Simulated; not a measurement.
**Moving the knobs of a GW run on NaNbO3 (Lueshite)**

Aim: change settings of a G0W0 run on NaNbO3 (Lueshite) and see what moves.

Calculated with an electronic-structure code; G0W0 on LDA, plane waves, PAW.

The database entry behind the starting cell is an old determination (1925), so it need not match the best structure at ambient conditions.

## Step 1: Set-up

It takes space group Pm-3m (No. 221, cubic). The conventional cell has a = 3.906 Å, b = 3.906 Å, c = 3.906 Å, α = 90.00°, β = 90.00°, γ = 90.00°. Nearest to Na lie 12 O at 2.76 Å. Nearest to Nb lie 6 O at 1.95 Å. Nearest to O lie 2 Nb at 1.95 Å and 4 Na at 2.76 Å. Farther neighbours and most contacts between anions are not listed.

Structure file:

```cif
data_structure
_symmetry_space_group_name_H-M 'Pm-3m'
_symmetry_Int_Tables_number 221
_cell_length_a 3.9060
_cell_length_b 3.9060
_cell_length_c 3.9060
_cell_angle_alpha 90.000
_cell_angle_beta 90.000
_cell_angle_gamma 90.000
_cell_volume 59.59
loop_
_atom_site_label
_atom_site_type_symbol
_atom_site_symmetry_multiplicity
_atom_site_Wyckoff_symbol
_atom_site_fract_x
_atom_site_fract_y
_atom_site_fract_z
_atom_site_occupancy
Na1 Na 1 a 0.00000 0.00000 0.00000 1
Nb1 Nb 1 b 0.50000 0.50000 0.50000 1
O1 O 3 c 0.50000 0.50000 0.00000 1
```

The cell and positions come from the Crystallography Open Database and are kept as given unless a step says otherwise. The default PAW set here is soft_2. Its files were made with PBE.

## Step 2: The base run: 4×4×4 mesh, 77 empty bands, screening to 69 eV

G0W0 replaces the xc potential by the self-energy, built once from these orbitals. Only a window of levels is corrected, while the sums run over the empty bands that the input names.

Contents of input.yaml:

```yaml
crystal:
  lattice:
    - [3.906, 0.0, 0.0]
    - [0.0, 3.906, 0.0]
    - [0.0, 0.0, 3.906]
  atoms:
    - { symbol: Na, position: [0.0, 0.0, 0.0] }
    - { symbol: Nb, position: [0.5, 0.5, 0.5] }
    - { symbol: O, position: [0.5, 0.5, 0.0] }
    - { symbol: O, position: [0.0, 0.5, 0.5] }
    - { symbol: O, position: [0.5, 0.0, 0.5] }
kpoints:
  mp_grid: { grid: [4, 4, 4] }
hamiltonian:
  xc: lda
scf:
  occupations: { method: fixed }
gw:
  n_empty_bands: 77
  ecut_chi: 69
  qp_bands: [v2, c2]
  qp_kpoints: band_edges
  screening: { model: contour_deformation }
```

Run with:

```console
$ dft run input.yaml --threads 2 --pin off --max-ram 92160MiB --backend cuda --events-out ev --progress --plain --runs-dir out --devices 1 --max-vram 13GiB  # rebuilt from the run's record
```

Numbers of over 12 decimals in the logs are rounded to 6 here.

Log:

```text
GPUs: using 1 of 1 available (devices: 1).
Engine: dft, x86_64-unknown-linux-gnu
Pseudopotentials: kind: paw
Pseudopotential: Na, paw, valence charge 9, recommended cutoff 420 eV (normal), Na.paw
Pseudopotential: Nb, paw, valence charge 13, recommended cutoff 420 eV (normal), Nb.paw
Pseudopotential: O, paw, valence charge 6, recommended cutoff 420 eV (normal), O.paw
Functional definition: SPW92
  exchange = slater_x
  correlation = pw_c
device memory: the entry about to start is reckoned to put 0.6 GiB on a device that reports 58.0 GiB free (of which the cap on the GPU budget leaves the run 13.0 GiB)
GPU FFT provider: cuFFT
GPU libraries: cuBLAS 13.8.2, cuFFT 12.4.0, cuSOLVER 12.3.4
Crystal: 5 atoms, lattice volume = 59.593 Å³
Basis set: ecut = 420 eV, 1189 PW (Γ)
Bands: 25, of which v1, the nominal top of the filled ones, is band 20 counted from 1 (19 counted from 0)
Symmetry: 48 space group operations
Space group: Pm-3m (ITA 221), of the structure as read, at distance tolerance 3.9e-5 Å
k-points: 10 of 64
Non-local potential: Na, projectors of the file, l = 0: 3, l = 1: 2, l = 2: 1
Non-local potential: Nb, projectors of the file, l = 0: 3, l = 1: 2, l = 2: 2, l = 3: 1
Non-local potential: O, projectors of the file, l = 0: 2, l = 1: 2, l = 2: 1
PAW form: soft (Blöchl's): semilocal exchange-correlation on the pseudo side does not see the compensation charge
PAW frozen core: Na, regenerated for the run's functional, and the local potential with it (the file was generated under x = pbe(κ = 0.804, μ = 0.219515), c = pbe(β = 0.066725))
PAW frozen core: Nb, regenerated for the run's functional, and the local potential with it (the file was generated under x = pbe(κ = 0.804, μ = 0.219515), c = pbe(β = 0.066725))
PAW frozen core: O, regenerated for the run's functional, and the local potential with it (the file was generated under x = pbe(κ = 0.804, μ = 0.219515), c = pbe(β = 0.066725))
PAW one-centre angular grid: Na, 110 points (default); XC on 64 Gauss nodes
PAW one-centre angular grid: Nb, 590 points (default); XC on 64 Gauss nodes
PAW one-centre angular grid: O, 110 points (default); XC on 64 Gauss nodes
Initial density: superposition of atomic densities (neutral atoms: chi_scale 0, normalization atom), corrected by the library's trained network
Initial wavefunctions: pseudopotential atomic-orbital guess
GPU buffer pool allocated for 19683 grid points (all kernels)
GPU transforms: local potential and band sums: pruned to the plane-wave sphere, on 25×27×27
Functional: x = slater, c = lda
SCF iter   1: F=—  HF=-7580.148028 eV  |F-HF|=—  |Δ(HF+E_count)|=         —  Δρ=1.75e-2  dr2=1.62e-1  ethr=1.77e-3  ⟨swp⟩=4.4  Hψ=1048  notcnv=0  defer=21
[...]
E_vxc        = -543.766020  (∫ρ·V_xc dr)
  E_paw        = -3649.674347  (= ΣΔE_a)
  E_vpaw       = -259.906918  (= ΣTr[D̂ρ^β])
  E_aug_tail   = 0.007500  (compensation charges beyond the density's cutoff)
  E_ewald      = -2880.783380
  E_core_change = 0.857349  (= ΣΔE_core)
  E_smearing   = -0.000000  (= −TS)
  E_closure    = -0.000000  (closes the sum)
  Σ components = -7580.105888   (vs F -7580.105888, Δ=0.00e0)
--- Band table (eV; the first three rows and the last of 10) ---
  k-point 0: bands = [... 16 lower, 6.2798, 6.7086, 6.7086, 6.7086, 9.1125, 9.1125, 9.1125, 12.1774, ... 1 higher]
  k-point 1: bands = [... 16 lower, 5.6114, 6.0734, 6.6229, 6.6229, 9.1556, 10.6801, 10.6801, 13.2166, ... 1 higher]
  k-point 2: bands = [... 16 lower, 5.3518, 5.8791, 6.6168, 6.6168, 9.1996, 12.0141, 12.0141, 13.6171, ... 1 higher]
  k-point 9: bands = [... 16 lower, 2.8458, 7.4615, 7.4615, 7.4615, 13.2990, 13.2990, 13.2990, 14.6341, ... 1 higher]
--- G₀W₀: contour deformation, 6 samples at zero and on the imaginary axis and 2 off it, 64 q-points, 77 empty bands' worth ---
  eigenvalues of the whole cell's RPA ε∞ on this k-mesh (on a slab, of 1 + 4πα/V) = 6.8510, 6.8510, 6.8510; static W/v taken at q = 0 is 0.145965
  bands read: the sum over 97 bands ends inside a degenerate multiplet in 4 slots, whose members it reads at an even weight; the widest, k=0: bands 96 to 98 (counted from 1) at 2/3 each
  gw.qp_kpoints: band_edges: 7 of 10 stored k-points solved, in 1 pass; an edge of the gap read off the rows below is read off those points alone
    valence top: of the k-points left out ik 4 came nearest to being solved in a further pass, in band 20 (counted from 1, as in the quasiparticle table): it holds the edge there only if its correction is more favourable than any solved in that band by at least 0.589 eV; those differ by 0.066 eV
    conduction bottom: of the k-points left out ik 3 came nearest to being solved in a further pass, in band 21 (counted from 1, as in the quasiparticle table): it holds the edge there only if its correction is more favourable than any solved in that band by at least 1.516 eV; those differ by 0.124 eV
    ik  band        ε_KS         Σx   Σc(E_QP)       V_xc       Z   E_QP_lin       E_QP  E_QP is
     0    19      6.7086   -26.8681     4.9399   -21.9981  0.7295     6.7785     6.7786  root
     0    20      6.7086   -26.8681     4.9399   -21.9981  0.7295     6.7785     6.7786  root
     0    21      9.1125   -12.6760    -4.6952   -18.7388  0.7778    10.5186    10.4800  root
     0    22      9.1125   -12.6760    -4.6952   -18.7388  0.7778    10.5186    10.4800  root
     1    19      6.6229   -26.6692     4.9384   -21.7824  0.7271     6.6744     6.6744  root
     1    20      6.6229   -26.6692     4.9384   -21.7824  0.7271     6.6744     6.6744  root
     1    21      9.1556   -12.7314    -4.7263   -18.8331  0.7771    10.5705    10.5310  root
     1    22     10.6801   -14.4540    -4.5286   -20.3924  0.7522    12.1392    12.0899  root
[...]
9    19      7.4615   -26.0648     4.8793   -21.2448  0.7213     7.5207     7.5208  root
     9    20      7.4615   -26.0648     4.8793   -21.2448  0.7213     7.5207     7.5208  root
     9    21     13.2990   -14.5903    -6.2275   -22.3090  0.6994    14.8778    14.7903  root
     9    22     13.2990   -14.5903    -6.2275   -22.3090  0.6994    14.8778    14.7903  root
[key lines of the parts left out:]
SCF converged after 7 iterations
Free energy (F): -7580.105888 eV
Fermi energy:    7.461454 eV
```

Elapsed: 4.9 s, on 1 × NVIDIA H100 80GB HBM3 (shared by 6 runs) with 2 threads of AMD EPYC 7R13 (Zen 3), shared host; peak memory 1 GiB.

Numbers from this step:

```
bands summed                                 : 97
RPA ε∞ on this mesh (eigenvalues)            : 6.851, 6.851, 6.851
plane waves in the screening matrix          : 81
q-points in the mesh                         : 64
G0W0 gap on the mesh                         : 2.959 eV
k of the valence top                         : -0.5, -0.5, -0.5
k of the conduction bottom                   : 0, 0, 0
starting gap on the mesh                     : 1.651 eV
Z at the valence top                         : 0.7213
Z at the conduction bottom                   : 0.7778
least direct G0W0 gap on the computed points : 3.701 eV
```

The gap on the mesh goes from 1.65 eV to 2.96 eV, a correction of +1.31 eV. Between the two edge states, bare exchange in place of the xc potential would open the gap by 10.88 eV, and correlation takes back 9.57 eV.

## Step 3: Variant: no symmetry

Changes to input.yaml since step 2:

```diff
@@ -11,2 +11,3 @@
     - { symbol: O, position: [0.5, 0.0, 0.5] }
+  symmetry: { detect: false }
 kpoints:
@@ -18,4 +19,4 @@
 gw:
-  n_empty_bands: 77
-  ecut_chi: 69
+  n_empty_bands: 62
+  ecut_chi: 60
   qp_bands: [v2, c2]
```

Log:

```text
GPUs: using 1 of 1 available (devices: 1).
[...]
GPU FFT provider: cuFFT
GPU libraries: cuBLAS 13.8.2, cuFFT 12.4.0, cuSOLVER 12.3.4
Crystal: 5 atoms, lattice volume = 59.593 Å³
Basis set: ecut = 420 eV, 1189 PW (Γ)
Bands: 25, of which v1, the nominal top of the filled ones, is band 20 counted from 1 (19 counted from 0)
Symmetry: 1 space group operations
k-points: 36 of 64 (time reversal used)
[...]
GPU buffer pool allocated for 19683 grid points (all kernels)
[...]
SCF iter   1: F=—  HF=-7580.147993 eV  |F-HF|=—  |Δ(HF+E_count)|=         —  Δρ=1.75e-2  dr2=1.62e-1  ethr=1.77e-3  ⟨swp⟩=4.5  Hψ=3723  notcnv=0  defer=83
[...]
SCF iter   8: F=-7580.105888 eV  HF=-7580.105888 eV  |F-HF|=6.44e-8  |Δ(HF+E_count)|=   3.39e-7  Δρ=1.29e-5  dr2=8.29e-8  ethr=2.50e-10  ⟨swp⟩=6.4  Hψ=2948  notcnv=0
SCF 1 converged in 8 iterations: F = -7580.105888 eV  dr2 = 8.29e-8
[...]
NSCF: frozen V_eff on 36 k-points, pencils in batches of 32, up to order 100
[...]
NSCF: frozen V_eff on 36 k-points
G₀W₀ screening: q 1/36
[... further progress lines ...]
SCF converged after 8 iterations
Free energy (F): -7580.105888 eV
[...]
Internal energy: -7580.105888 eV  (E = F + TS)
E sigma→0 (E₀):  -7580.105888 eV
Fermi energy:    7.461513 eV
[...]
--- Band table (eV; the first three rows and the last of 36) ---
  k-point 0: bands = [... 16 lower, 6.2799, 6.7086, 6.7086, 6.7087, 9.1125, 9.1125, 9.1125, 12.1774, ... 1 higher]
  k-point 1: bands = [... 16 lower, 5.6113, 6.0733, 6.6228, 6.6228, 9.1556, 10.6802, 10.6802, 13.2166, ... 1 higher]
  k-point 2: bands = [... 16 lower, 5.3517, 5.8790, 6.6167, 6.6167, 9.1997, 12.0142, 12.0142, 13.6171, ... 1 higher]
  k-point 35: bands = [... 16 lower, 2.8458, 7.4613, 7.4615, 7.4615, 13.2990, 13.2991, 13.2991, 14.6341, ... 1 higher]
[...]
0    19      6.7086   -26.8680     4.9882   -21.9980  0.7310     6.8264     6.8267  root
     0    20      6.7087   -26.8682     4.9881   -21.9983  0.7310     6.8267     6.8269  root
     0    21      9.1125   -12.6759    -4.6166   -18.7388  0.7789    10.6032    10.5587  root
     0    22      9.1125   -12.6759    -4.6166   -18.7388  0.7789    10.6032    10.5587  root
     1    19      6.6228   -26.6693     4.9863   -21.7824  0.7286     6.7220     6.7222  root
     1    20      6.6228   -26.6693     4.9863   -21.7824  0.7286     6.7220     6.7222  root
     1    21      9.1556   -12.7313    -4.6473   -18.8331  0.7782    10.6558    10.6101  root
     1    22     10.6802   -14.4540    -4.4562   -20.3924  0.7538    12.2188    12.1625  root
[...]
35    19      7.4615   -26.0648     4.9146   -21.2447  0.7232     7.5559     7.5562  root
    35    20      7.4615   -26.0648     4.9146   -21.2447  0.7232     7.5559     7.5562  root
    35    21     13.2991   -14.5903    -6.1540   -22.3090  0.7013    14.9633    14.8638  root
    35    22     13.2991   -14.5903    -6.1540   -22.3090  0.7013    14.9633    14.8638  root
```

Elapsed: 7.2 s, on 1 × NVIDIA H100 80GB HBM3 (shared by 6 runs) with 2 threads; peak memory 1.1 GiB.

The G0W0 gap on the mesh is 3.003 eV.

Against the base:

```tsv
setting	base	variant
empty bands	77	62
screening cutoff (eV)	69	60
symmetry detection	-	false
```

```tsv
quantity	variant	base
starting gap on the mesh	1.651	1.651
G0W0 gap on the mesh	3.003	2.959
least direct G0W0 gap on the computed points	3.732	3.701
Z at the valence top	0.723	0.721
Z at the conduction bottom	0.779	0.778
```

## Step 4: Results

```json
{
  "base": "2.96 eV, 4.9 s",
  "no symmetry": "3.00 eV, 7.2 s"
}
```

What this shows: No symmetry: the gap moves by +0.04 eV. The variant differs from the base in empty bands, screening cutoff and symmetry detection together, so the change can't be laid to one of them. Symmetry itself changes the cost, not the physics. All runs here use a coarse mesh and modest cutoffs; they test settings and are not final values. The 4×4×4 mesh is coarse for this cell (its supercell is 16 Å along the shortest edge). The RPA ε∞ on it, from the LDA start, is 6.85; such meshes misread the long-range screening, most where the gap is narrow. This is the ideal cubic cell; many perovskites, halides above all, are cubic only on average, and local tilts or off-centring can widen the gap. The many-body steps are scalar-relativistic: spin-orbit coupling is not in them.

[Paths, hosts, dates, memory and timing lines, banners, echoed tables and standing remarks are left out of the program output.]

[Logs are printed without paths, hosts, clocks, repeated set-up lines and the standing remarks that a program may print on its own settings, such as how far it seeks lower states.]

[Runs of the session that timed out or met a known fault of the program may be left out.]

[Cells called generated may have been cut or substituted from an entry of the Crystallography Open Database or the Materials Project.]

[Hosts, paths, dates, database ids (printed as entryN), source tags and the programs' standing remarks are cut or masked in the printed files.]
